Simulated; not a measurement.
# Monolayer MnIn2Se4: surface electronic structure, part 2 of 5

How far below the vacuum do the levels of monolayer MnIn2Se4 lie, and where along the normal do they sit? Spin–orbit coupling is left out of the bands unless a step names it.

DFT, LDA, plane-wave PAW, default files, scalar-relativistic.

So far. Step 2 (The crystal that the slab is cut from): At this lattice the functional leaves a pressure of -4.4 GPa, which narrows the bands against the functional's own equilibrium. At the Fermi level the DOS is 1.06 states/eV a cell, and on the broadened curves Se 4p holds 46 % of the total there.

## Step 3: Relaxation

System of this step: MnIn2Se4. The cell holds 7 atoms: 4 Se, 1 Mn and 2 In. Its edges and angles: a = 4.212 Å, b = 4.212 Å, c = 24.809 Å, α = 90.0°, β = 90.0°, γ = 120.0°. It derives from MnIn2Se4. How the cell was made: sheets cut from a layered crystal; 1 sheet. Regions: L1, 1 atom (1 Se); L2, 1 atom (1 Mn); L3, 1 atom (1 Se); mid, 2 atoms (1 In and 1 Se); rest, 2 atoms (1 In and 1 Se). Vacuum lies along c.

Levels and vacuum steps follow bond lengths, so the atoms are relaxed first. A dipole correction cancels the field between unlike faces. A dispersion term is on. Its parameters are those fitted for PBE, a rough choice beside LDA, which binds strongly by itself.

Input file input.yaml:

```yaml
crystal:
  lattice:
    - [4.211968044, 0.0, 0.0]
    - [-2.105984022, 3.647671326, 0.0]
    - [0.0, 0.0, 24.8090597023]
  atoms:
    - { symbol: Se, position: [0.666666667, 0.333333333, 0.697691082] }
    - { symbol: Mn, position: [0.333333333, 0.666666667, 0.671593415], spin: 4.0 }
    - { symbol: Se, position: [0.333333333, 0.666666667, 0.56720383] }
    - { symbol: In, position: [0.666666667, 0.333333333, 0.512752275] }
    - { symbol: Se, position: [0.0, 0.0, 0.452072186] }
    - { symbol: In, position: [0.0, 0.0, 0.346365525] }
    - { symbol: Se, position: [0.666666667, 0.333333333, 0.302308918] }
magnetization:
  spin_polarized: true
kpoints:
  mp_grid: { grid: [12, 12, 1] }
scf:
  occupations: { method: fermi_dirac, width: 0.05 }
  n_extra_bands: 8
hamiltonian:
  xc: lda
  pseudopotentials: { kind: paw }
  dispersion: d3bj
output:
  forces: true
  write_potential: true
  volumetric_format: []
efield:
  axis: 3
  dipole_correction: true
relax:
  f_tol: 0.03
  max_steps: 45
```

On the command line:

```console
dft run input.yaml --threads 4 --pin off --max-ram 14336MiB --backend cpu --events-out ev --progress --plain --runs-dir out
```

Numbers of over 12 decimals in the logs are rounded to 6 here.

What it wrote:

```text
[...]
Warning: the engine holds no damping parameters fitted to this dispersion correction and functional, so the run takes those fitted to pbe (hamiltonian.dispersion, under Limitations)
[...]
Crystal: 7 atoms, lattice volume = 381.163 Å³
Basis set: ecut = 420 eV, 7373 PW (Γ)
Bands: 61, of which v1, the nominal top of the filled ones, is band 53 counted from 1 (52 counted from 0)
Symmetry: 6 space group operations
k-points: 19 of 144 (time reversal used)
[...]
Starting moments: Σ|m| = 4 μB on 1 of 7 sites
[...]
SCF iter   1: F=—  HF=-36292.754136 eV  |F-HF|=—  |Δ(HF+E_count)|=         —  Δρ=1.80e-2 (↑1.80e-2 ↓1.38e-2)  dr2=5.68e0  dr2_m=4.81e-1  M=4.874 μB ∫|m|=4.884 μB  β_m=1.00  ethr=3.10e-3  p=0.000 e·Å  D=9.02e-8 V/Å  ΔV_dip=-0.00 eV  dr2_dipole=1.57e0  V_vac-E_F(+/−)=5.70/5.70 eV  ⟨swp⟩=7.1  Hψ=9317  notcnv=0
[...]
efield: sawtooth ramp at fractional position 0.9500 (placed from the atoms, in the widest stretch of the axis that holds none; the zero of the levels goes with the place), width 0.1000; the density the first Hamiltonian is built on has a dipole p = 0.000 e·Å; the dipole correction subtracts the counter field D = 9.02e-8 V/Å, which shifts the + side's vacuum level by -0.00 eV against the − side's; the planar-averaged density in the ramp window peaks in size at 4.6e-6 e/Å³
[...]
spin=Collinear: LDOS preconditioning applied to the charge; magnetization (m = ρ↑ − ρ↓) channel mixes plain (no charge-response kernel on spin).
SCF iter   2: F=—  HF=-36292.017054 eV  |F-HF|=—  |Δ(HF+E_count)|=   7.37e-1  Δρ=6.52e-3 (↑5.82e-3 ↓6.52e-3)  dr2=8.99e-1  dr2_m=1.13e-2  M=4.780 μB ∫|m|=4.791 μB  β_m=0.35  ethr=3.10e-3  p=-0.083 e·Å  D=-3.96e-2 V/Å  ΔV_dip=0.98 eV  dr2_dipole=9.98e-2  V_vac-E_F(+/−)=5.84/4.86 eV  ⟨swp⟩=3.0  Hψ=3344  notcnv=0  defer=45
density mixer auto → msr1: a metal under ldos (density of states about μ 0.46 of a free-electron gas's, 82 screened modes)
SCF iter   3: F=—  HF=-36292.018275 eV  |F-HF|=—  |Δ(HF+E_count)|=   1.22e-3  Δρ=5.53e-3 (↑5.53e-3 ↓5.04e-3)  dr2=1.49e-1  dr2_m=6.54e-2  M=4.705 μB ∫|m|=4.732 μB  β_m=0.57  ethr=8.56e-4  p=-0.118 e·Å  D=-5.61e-2 V/Å  ΔV_dip=1.39 eV  dr2_dipole=2.21e-3  V_vac-E_F(+/−)=5.92/4.53 eV  ⟨swp⟩=2.8  Hψ=3197  notcnv=0  defer=39
[...]
SCF iter  10: F=-36292.114456 eV  HF=-36292.114456 eV  |F-HF|=1.19e-8  |Δ(HF+E_count)|=   2.87e-8  Δρ=1.56e-6 (↑1.56e-6 ↓7.78e-7)  dr2=1.12e-8  dr2_m=3.76e-9  M=4.682 μB ∫|m|=4.716 μB  ethr=3.68e-10  p=-0.119 e·Å  D=-5.63e-2 V/Å  ΔV_dip=1.40 eV  dr2_dipole=2.91e-9  V_vac-E_F(+/−)=5.83/4.43 eV  ⟨swp⟩=7.2  Hψ=15261  notcnv=0
SCF 1 converged in 10 iterations: F = -36292.114456 eV  dr2 = 1.12e-8
[...]
relax step   1: F+E_penalty+E_count = -36292.11445639 eV  Δ(F+E_penalty+E_count) = +0.000e0 eV  max|allowed force component| = 5.753e-1 eV/Å  Δτ_max = 0.0000 Å  (10 SCF iters, dr2 threshold 2.25e-5 eV, accepted)
[...]
Starting moments: Σ|m| = 4 μB on 1 of 7 sites; this step starts from the density that it was given
[...]
iter 1 solved again at ethr=6.27e-5 eV; its pass at ethr=3.10e-3 eV (dr2=6.58e-2 eV) is discarded
SCF iter   1: F=—  HF=-36292.262353 eV  |F-HF|=—  |Δ(HF+E_count)|=         —  Δρ=2.71e-3 (↑2.71e-3 ↓2.28e-3)  dr2=6.68e-2  dr2_m=1.04e-2  M=4.686 μB ∫|m|=4.716 μB  β_m=1.00  ethr=6.27e-5  p=-0.119 e·Å  D=-5.63e-2 V/Å  ΔV_dip=1.40 eV  dr2_dipole=1.36e-2  V_vac-E_F(+/−)=5.82/4.42 eV  ⟨swp⟩=1.5  Hψ=9184  notcnv=0  defer=40
efield: sawtooth ramp at fractional position 0.9500 (handed on by an earlier solve), width 0.1000; the density the first Hamiltonian is built on has a dipole p = -0.119 e·Å; the dipole correction subtracts the counter field D = -5.63e-2 V/Å, which shifts the + side's vacuum level by +1.40 eV against the − side's; the planar-averaged density in the ramp window peaks in size at 7.3e-6 e/Å³
[...]
SCF iter   2: F=—  HF=-36292.257069 eV  |F-HF|=—  |Δ(HF+E_count)|=   5.28e-3  Δρ=1.15e-3 (↑1.15e-3 ↓1.15e-3)  dr2=1.88e-2  dr2_m=4.43e-5  M=4.700 μB ∫|m|=4.727 μB  β_m=0.36  ethr=6.27e-5  p=-0.110 e·Å  D=-5.24e-2 V/Å  ΔV_dip=1.30 eV  dr2_dipole=4.08e-3  V_vac-E_F(+/−)=5.71/4.41 eV  ⟨swp⟩=2.0  Hψ=2974  notcnv=0  defer=44
[...]
SCF iter   6: F=-36292.255030 eV  HF=-36292.255030 eV  |F-HF|=4.08e-7  |Δ(HF+E_count)|=   9.21e-6  Δρ=2.37e-5 (↑1.34e-5 ↓2.37e-5)  dr2=3.14e-6  dr2_m=9.79e-7  M=4.711 μB ∫|m|=4.734 μB  ethr=1.06e-8  p=-0.108 e·Å  D=-5.11e-2 V/Å  ΔV_dip=1.27 eV  dr2_dipole=3.65e-8  V_vac-E_F(+/−)=5.71/4.45 eV  ⟨swp⟩=9.5  Hψ=18776  notcnv=0
SCF 2 converged in 6 iterations: F = -36292.255030 eV  dr2 = 3.14e-6
relax step   2: F+E_penalty+E_count = -36292.25502981 eV  Δ(F+E_penalty+E_count) = -1.406e-1 eV  max|allowed force component| = 3.237e-1 eV/Å  Δτ_max = 0.1947 Å  (6 SCF iters, dr2 threshold 2.07e-5 eV, accepted)
SCF iter   1: F=—  HF=-36292.316606 eV  |F-HF|=—  |Δ(HF+E_count)|=         —  Δρ=2.73e-3 (↑2.73e-3 ↓2.24e-3)  dr2=6.79e-2  dr2_m=1.09e-2  M=4.695 μB ∫|m|=4.717 μB  β_m=1.00  ethr=5.77e-4  p=-0.108 e·Å  D=-5.11e-2 V/Å  ΔV_dip=1.27 eV  dr2_dipole=5.45e-3  V_vac-E_F(+/−)=5.68/4.41 eV  ⟨swp⟩=5.6  Hψ=6715  notcnv=0  defer=45
[...]
SCF iter   7: F=-36292.306889 eV  HF=-36292.306889 eV  |F-HF|=7.48e-8  |Δ(HF+E_count)|=   4.00e-6  Δρ=9.53e-6 (↑7.56e-6 ↓9.53e-6)  dr2=3.68e-7  dr2_m=2.21e-7  M=4.717 μB ∫|m|=4.736 μB  ethr=2.93e-9  p=-0.096 e·Å  D=-4.54e-2 V/Å  ΔV_dip=1.13 eV  dr2_dipole=3.66e-9  V_vac-E_F(+/−)=5.58/4.45 eV  ⟨swp⟩=8.0  Hψ=17523  notcnv=0
SCF 3 converged in 7 iterations: F = -36292.306889 eV  dr2 = 3.68e-7
relax step   3: F+E_penalty+E_count = -36292.30688923 eV  Δ(F+E_penalty+E_count) = -5.186e-2 eV  max|allowed force component| = 1.000e-1 eV/Å  Δτ_max = 0.1941 Å  (7 SCF iters, dr2 threshold 6.55e-6 eV, accepted)
[...]
relax step   4: F+E_penalty+E_count = -36292.30935006 eV  Δ(F+E_penalty+E_count) = -2.461e-3 eV  max|allowed force component| = 7.567e-2 eV/Å  Δτ_max = 0.0373 Å  (7 SCF iters, dr2 threshold 9.56e-7 eV, accepted)
[...]
relax step   5: F+E_penalty+E_count = -36292.30927827 eV  Δ(F+E_penalty+E_count) = +7.179e-5 eV  max|allowed force component| = 9.338e-2 eV/Å  Δτ_max = 0.0130 Å  (6 SCF iters, rejected (line search))
[...]
relax step   6: F+E_penalty+E_count = -36292.30935057 eV  Δ(F+E_penalty+E_count) = -5.048e-7 eV  max|allowed force component| = 7.574e-2 eV/Å  Δτ_max = 0.0000 Å  (6 SCF iters, accepted)
[...]
relax step   7: F+E_penalty+E_count = -36292.30927460 eV  Δ(F+E_penalty+E_count) = +7.597e-5 eV  max|allowed force component| = 9.370e-2 eV/Å  Δτ_max = 0.0130 Å  (5 SCF iters, dr2 threshold 3.28e-6 eV, rejected (line search))
SCF iter   1: F=—  HF=-36292.309991 eV  |F-HF|=—  |Δ(HF+E_count)|=         —  Δρ=8.36e-5 (↑8.36e-5 ↓7.42e-5)  dr2=3.50e-4  dr2_m=3.33e-6  M=4.718 μB ∫|m|=4.737 μB  β_m=1.00  ethr=5.66e-6  p=-0.092 e·Å  D=-4.35e-2 V/Å  ΔV_dip=1.08 eV  dr2_dipole=8.59e-5  V_vac-E_F(+/−)=5.53/4.45 eV  ⟨swp⟩=2.0  Hψ=4450  notcnv=0  defer=46
[...]
SCF iter   5: F=-36292.309724 eV  HF=-36292.309724 eV  |F-HF|=4.44e-8  |Δ(HF+E_count)|=   6.01e-8  Δρ=9.61e-7 (↑9.61e-7 ↓9.37e-7)  dr2=3.60e-8  dr2_m=1.00e-9  M=4.719 μB ∫|m|=4.738 μB  ethr=9.52e-11  p=-0.091 e·Å  D=-4.34e-2 V/Å  ΔV_dip=1.08 eV  dr2_dipole=1.40e-8  V_vac-E_F(+/−)=5.53/4.46 eV  ⟨swp⟩=7.2  Hψ=17080  notcnv=0
SCF 8 converged in 5 iterations: F = -36292.309724 eV  dr2 = 3.60e-8
relax step   8: F+E_penalty+E_count = -36292.30972406 eV  Δ(F+E_penalty+E_count) = -3.735e-4 eV  max|allowed force component| = 1.248e-3 eV/Å  Δτ_max = 0.0055 Å  (5 SCF iters, accepted)
NSCF: frozen V_eff on 19 k-points
the band table was solved once a step of the walk had ended and its energy, with any forces and stress, was formed, with the checks that follow a solve (11209 applications of the Hamiltonian). They found nothing against the state; the energy, forces and stress were not computed again (output.eigenvalues in the input reference)
WARN: The output density's exchange-correlation potential varies sharply where the density is thin. Do not read a vacuum level from v_tot or v_xc, or from such a field of the output density. On a cell that repeats whose density bears no net charge and no dipole along the vacuum's axis use v_es (v_loc + v_h of the components); under efield.dipole_correction with no amplitude use v_es + v_field, which holds any externa [...]
SCF converged after 5 iterations
Magnetization: 4.7193 μB (54.8596 up, 50.1404 down)
Absolute magnetization: 4.7341 μB (∫|ρ↑−ρ↓|, with the PAW one-centre terms)
[...]
Per-site moments (μB) at R_I (Å): [(0.079229, 1.016139), (3.869199, 1.014005), (0.034677, 1.014005), (0.022626, 1.129140), (0.023269, 1.045697), (0.00775142, 1.045697), (0.011310, 1.089728)]
Free energy (F): -36292.309724 eV
[...]
Internal energy: -36292.297227 eV  (E = F + TS)
E sigma→0 (E₀):  -36292.303475 eV
Entropy (-TS):   -0.012498 eV (-1.785 meV/atom)
Fermi energy:    1.343888 eV
Dipole field:    D = -0.043494 V/Å  (p = -0.091619 e·Å, saw-weighted, corrected)
Work function:   Φ+ = 5.5328 eV   Φ− = 4.4538 eV
Levels:          The Fermi level and band energies are counted from a zero that moves with the ramp; work functions are not
[...]
--- Forces (eV/Å), atoms counted from 1 ---
  atom   1  Se    -0.00000000    -0.00000000     0.00006090
  atom   2  Mn     0.00000000     0.00000000     0.00098648
  atom   3  Se     0.00000000     0.00000000    -0.00067747
  atom   4  In     0.00000000    -0.00000000    -0.00125601
  atom   5  Se     0.00000000    -0.00000000     0.00086061
  atom   6  In     0.00000000     0.00000000    -0.00094159
  atom   7  Se    -0.00000000     0.00000000     0.00091213
  max |Σ_I F_I| component: 5.50e-5 eV/Å
--- Band table (eV; the first three rows and the last of 38) ---
  k-point 0 ↑: bands = [... 49 lower, -0.7442, -0.4649, -0.4649, 0.0713, 0.8350, 1.8388, 2.0105, 2.0105, ... 4 higher]
  k-point 1 ↑: bands = [... 49 lower, -0.8832, -0.5806, -0.3712, 0.4699, 1.1136, 1.4635, 1.8832, 2.2055, ... 4 higher]
  k-point 2 ↑: bands = [... 49 lower, -1.0189, -0.8164, -0.2852, 0.7182, 0.9704, 1.5607, 1.6812, 2.3016, ... 4 higher]
  k-point 18 ↓: bands = [... 49 lower, -0.2130, 1.6794, 2.0952, 2.3686, 2.8627, 2.9400, 3.0542, 3.2813, ... 4 higher]
--- Relaxed structure (8 steps of the walk, 6 accepted, 0 SCFs on fresh bases) ---
  F+E_penalty+E_count = -36292.30972406 eV   max|allowed force component| = 1.248e-3 eV/Å
  atoms:
    - { symbol: Se, position: [0.666667, 0.333333, 0.680636] }
    - { symbol: Mn, position: [0.333333, 0.666667, 0.664787] }
    - { symbol: Se, position: [0.333333, 0.666667, 0.565702] }
    - { symbol: In, position: [0.666667, 0.333333, 0.515047] }
    - { symbol: Se, position: [-5.888889696371162e-19, -5.286776309277491e-18, 0.456594] }
    - { symbol: In, position: [2.484885255176717e-18, -5.286776309277494e-18, 0.354413] }
    - { symbol: Se, position: [0.666667, 0.333333, 0.312808] }
```

Wall time 2.9 min (4 threads of Arm Neoverse V1, shared host); peak memory 1.2 GiB.

The steps of the relaxation:

```
step  energy less that of the first step (eV)  largest force component (eV/Å)
   1                                   0.0000                          0.5753
   2                                  -0.1406                          0.3237
   3                                  -0.1924                          0.1000
   4                                  -0.1949                          0.0757
   5                                  -0.1948                          0.0934
   6                                  -0.1949                          0.0757
   7                                  -0.1948                          0.0937
   8                                  -0.1953                          0.0012
```

Relaxation steps 5, 7 were tried and not accepted.

Forces are held to the 6 operations that the run works with; a distortion that breaks them can't arise in this run.

The atoms that moved most (Å):

```
atom     dx     dy      dz  length
 Se1  0.000  0.000  -0.423   0.423
 Se7  0.000  0.000   0.260   0.260
 In6  0.000  0.000   0.200   0.200
 Mn2  0.000  0.000  -0.169   0.169
 Se5  0.000  0.000   0.112   0.112
 In4  0.000  0.000   0.057   0.057
 Se3  0.000  0.000  -0.037   0.037
```

Final coordinates:

```cif
data_structure
_symmetry_space_group_name_H-M 'P 1'
_symmetry_Int_Tables_number 1
_cell_length_a 4.2120
_cell_length_b 4.2120
_cell_length_c 24.8091
_cell_angle_alpha 90.000
_cell_angle_beta 90.000
_cell_angle_gamma 120.000
_cell_volume 381.16
loop_
_atom_site_label
_atom_site_type_symbol
_atom_site_fract_x
_atom_site_fract_y
_atom_site_fract_z
_atom_site_occupancy
Se1 Se 0.66667 0.33333 0.68064 1
Mn2 Mn 0.33333 0.66667 0.66479 1
Se3 Se 0.33333 0.66667 0.56570 1
In4 In 0.66667 0.33333 0.51505 1
Se5 Se 0.00000 0.00000 0.45659 1
In6 In 0.00000 0.00000 0.35441 1
Se7 Se 0.66667 0.33333 0.31281 1
```

Numbers from this step:

```
free energy               : -36292.3097 eV
energy at zero smearing   : -36292.3035 eV
smearing term TS          : 0.01250 eV
Fermi energy              : 1.344 eV
magnetization             : 4.719 μB
absolute magnetization    : 4.734 μB
site moments              : 0.07923, 3.869, 0.03468, 0.02263, 0.02327, 0.007751, 0.01131 μB
work function, upper face : 5.532 eV
work function, lower face : 4.455 eV
```

The relaxation ends 28 meV an atom lower, with a largest force component of 0.0012 eV/Å.

## Step 4: Bands by layer

The main run: bands along the zone's path, the projected DOS and the planar potential.

Input file input.yaml:

```yaml
crystal:
  lattice:
    - [4.211968044, 0.0, 0.0]
    - [-2.105984022, 3.647671326, 0.0]
    - [0.0, 0.0, 24.8090597023]
  atoms:
    - { symbol: Se, position: [0.6666666667, 0.3333333333, 0.6806363833] }
    - { symbol: Mn, position: [0.3333333333, 0.6666666667, 0.664786593], spin: 4.0 }
    - { symbol: Se, position: [0.3333333333, 0.6666666667, 0.5657020882] }
    - { symbol: In, position: [0.6666666667, 0.3333333333, 0.5150470926] }
    - { symbol: Se, position: [0.0, 0.0, 0.456593995] }
    - { symbol: In, position: [0.0, 0.0, 0.3544126476] }
    - { symbol: Se, position: [0.6666666667, 0.3333333333, 0.3128084314] }
magnetization:
  spin_polarized: true
kpoints:
  mp_grid: { grid: [12, 12, 1] }
scf:
  occupations: { method: fermi_dirac, width: 0.05 }
  n_extra_bands: 12
hamiltonian:
  xc: lda
  pseudopotentials: { kind: paw }
output:
  forces: true
  write_potential: true
  volumetric_format: []
  dos:
    projected: true
    de: 0.05
    e_range: [-30, 12]
    method: { smearing: { sigma: 0.15, scheme: gaussian } }
  eigenstates:
    kpoints:
      - [0.33333333, 0.33333333, 0.0]
      - [0.31666667, 0.31666667, 0.0]
      - [0.3, 0.3, 0.0]
      - [0.28333333, 0.28333333, 0.0]
      - [0.26666667, 0.26666667, 0.0]
      - [0.25, 0.25, 0.0]
      # [... 40 more points ...]
      - [0.36666667, 0.26666667, 0.0]
      - [0.35, 0.3, 0.0]
    e_range: [-8.0, 4.0]
    unfold:
      supercell_matrix: [[1, 0, 0], [0, 1, 0], [0, 0, 1]]
      layers:
        axis: 3
        edges: [0.151577, 0.387506, 0.43133, 0.562115, 0.615244, 0.841868]
efield:
  axis: 3
  dipole_correction: true
```

What it wrote:

```text
[...]
Crystal: 7 atoms, lattice volume = 381.163 Å³
Basis set: ecut = 420 eV, 7373 PW (Γ)
Bands: 65, of which v1, the nominal top of the filled ones, is band 53 counted from 1 (52 counted from 0)
Symmetry: 6 space group operations
k-points: 19 of 144 (time reversal used)
[...]
Starting moments: Σ|m| = 4 μB on 1 of 7 sites
[...]
SCF iter   1: F=—  HF=-36291.204263 eV  |F-HF|=—  |Δ(HF+E_count)|=         —  Δρ=1.83e-2 (↑1.83e-2 ↓1.48e-2)  dr2=5.71e0  dr2_m=5.22e-1  M=4.947 μB ∫|m|=4.955 μB  β_m=1.00  ethr=3.10e-3  p=-0.000 e·Å  D=-5.20e-7 V/Å  ΔV_dip=0.00 eV  dr2_dipole=1.26e0  V_vac-E_F(+/−)=5.73/5.73 eV  ⟨swp⟩=7.5  Hψ=9884  notcnv=0  defer=17
[...]
SCF iter  13: F=-36290.401351 eV  HF=-36290.401351 eV  |F-HF|=9.46e-11  |Δ(HF+E_count)|=    0.00e0  Δρ=4.10e-8 (↑4.10e-8 ↓4.05e-8)  dr2=2.72e-11  dr2_m=3.92e-12  M=4.719 μB ∫|m|=4.738 μB  ethr=1.00e-12  p=-0.091 e·Å  D=-4.34e-2 V/Å  ΔV_dip=1.08 eV  dr2_dipole=5.21e-12  V_vac-E_F(+/−)=5.53/4.46 eV  ⟨swp⟩=4.8  Hψ=12217  notcnv=0
SCF 1 converged in 13 iterations: F = -36290.401351 eV  dr2 = 2.72e-11
[...]
efield: sawtooth ramp at fractional position 0.9467 (kept from the solve that this one continues, or follows in the run), width 0.1000; the density the first Hamiltonian is built on has a dipole p = -0.091 e·Å; the dipole correction subtracts the counter field D = -4.34e-2 V/Å, which shifts the + side's vacuum level by +1.08 eV against the − side's; the planar-averaged density in the ramp window peaks in size at 9.5e-6 e/Å³
SCF converged after 13 iterations
an eigenvalue changed by more than its tolerance at an iteration that met the thresholds in force, so the SCF went on 1 time: the last check found none over its tolerance
Magnetization: 4.7193 μB (54.8596 up, 50.1404 down)
Absolute magnetization: 4.7341 μB (∫|ρ↑−ρ↓|, with the PAW one-centre terms)
[...]
Per-site moments (μB) at R_I (Å): [(0.079224, 1.016139), (3.869201, 1.014005), (0.034676, 1.014005), (0.022626, 1.129140), (0.023270, 1.045697), (0.00775122, 1.045697), (0.011309, 1.089728)]
Free energy (F): -36290.401351 eV
[...]
Internal energy: -36290.388853 eV  (E = F + TS)
E sigma→0 (E₀):  -36290.395102 eV
Entropy (-TS):   -0.012498 eV (-1.785 meV/atom)
Fermi energy:    1.347445 eV
Dipole field:    D = -0.043382 V/Å  (p = -0.091381 e·Å, saw-weighted, corrected)
Work function:   Φ+ = 5.5316 eV   Φ− = 4.4553 eV
[...]
--- Forces (eV/Å), atoms counted from 1 ---
  atom   1  Se     0.00000000    -0.00000000     0.09801852
  atom   2  Mn     0.00000000     0.00000000     0.09119887
  atom   3  Se     0.00000000     0.00000000     0.00079897
  atom   4  In    -0.00000000    -0.00000000    -0.01216454
  atom   5  Se     0.00000000    -0.00000000    -0.00360575
  atom   6  In    -0.00000000    -0.00000000    -0.08455476
  atom   7  Se    -0.00000000     0.00000000    -0.08975674
  max |Σ_I F_I| component: 6.54e-5 eV/Å
--- Band table (eV; the first three rows and the last of 38) ---
  k-point 0 ↑: bands = [... 49 lower, -0.7407, -0.4613, -0.4613, 0.0749, 0.8385, 1.8423, 2.0140, 2.0140, ... 8 higher]
  k-point 1 ↑: bands = [... 49 lower, -0.8796, -0.5770, -0.3676, 0.4734, 1.1171, 1.4671, 1.8868, 2.2091, ... 8 higher]
  k-point 2 ↑: bands = [... 49 lower, -1.0153, -0.8128, -0.2816, 0.7217, 0.9739, 1.5642, 1.6847, 2.3051, ... 8 higher]
  k-point 18 ↓: bands = [... 49 lower, -0.2094, 1.6830, 2.0988, 2.3722, 2.8663, 2.9436, 3.0577, 3.2848, ... 8 higher]
```

It took 2.1 min on 4 threads; peak memory 1.6 GiB; 8.4 min of CPU time.

Numbers from this step:

* free energy: -36290.4014 eV
* energy at zero smearing: -36290.3951 eV
* Fermi energy: 1.347 eV
* site moments: 0.07922, 3.869, 0.03468, 0.02263, 0.02327, 0.007751, 0.01131 μB
* share of occupied states in no projected shell: 0.0045 of the occupied states in the window
* DOS at the Fermi level: 1.689 states/eV/cell

(Continued in part 3 of 5.)

[Logs are printed without paths, hosts, clocks, repeated set-up lines and the standing remarks that a program may print on its own settings, such as how far it seeks lower states.]

[Hosts, paths, dates, database ids (printed as entryN), source tags and the programs' standing remarks are cut or masked in the printed files.]

[Maps of the electrostatic potential energy from the program leave out the sawtooth potential of an applied field or a dipole correction, so their vacuum need not be flat; work functions include it.]
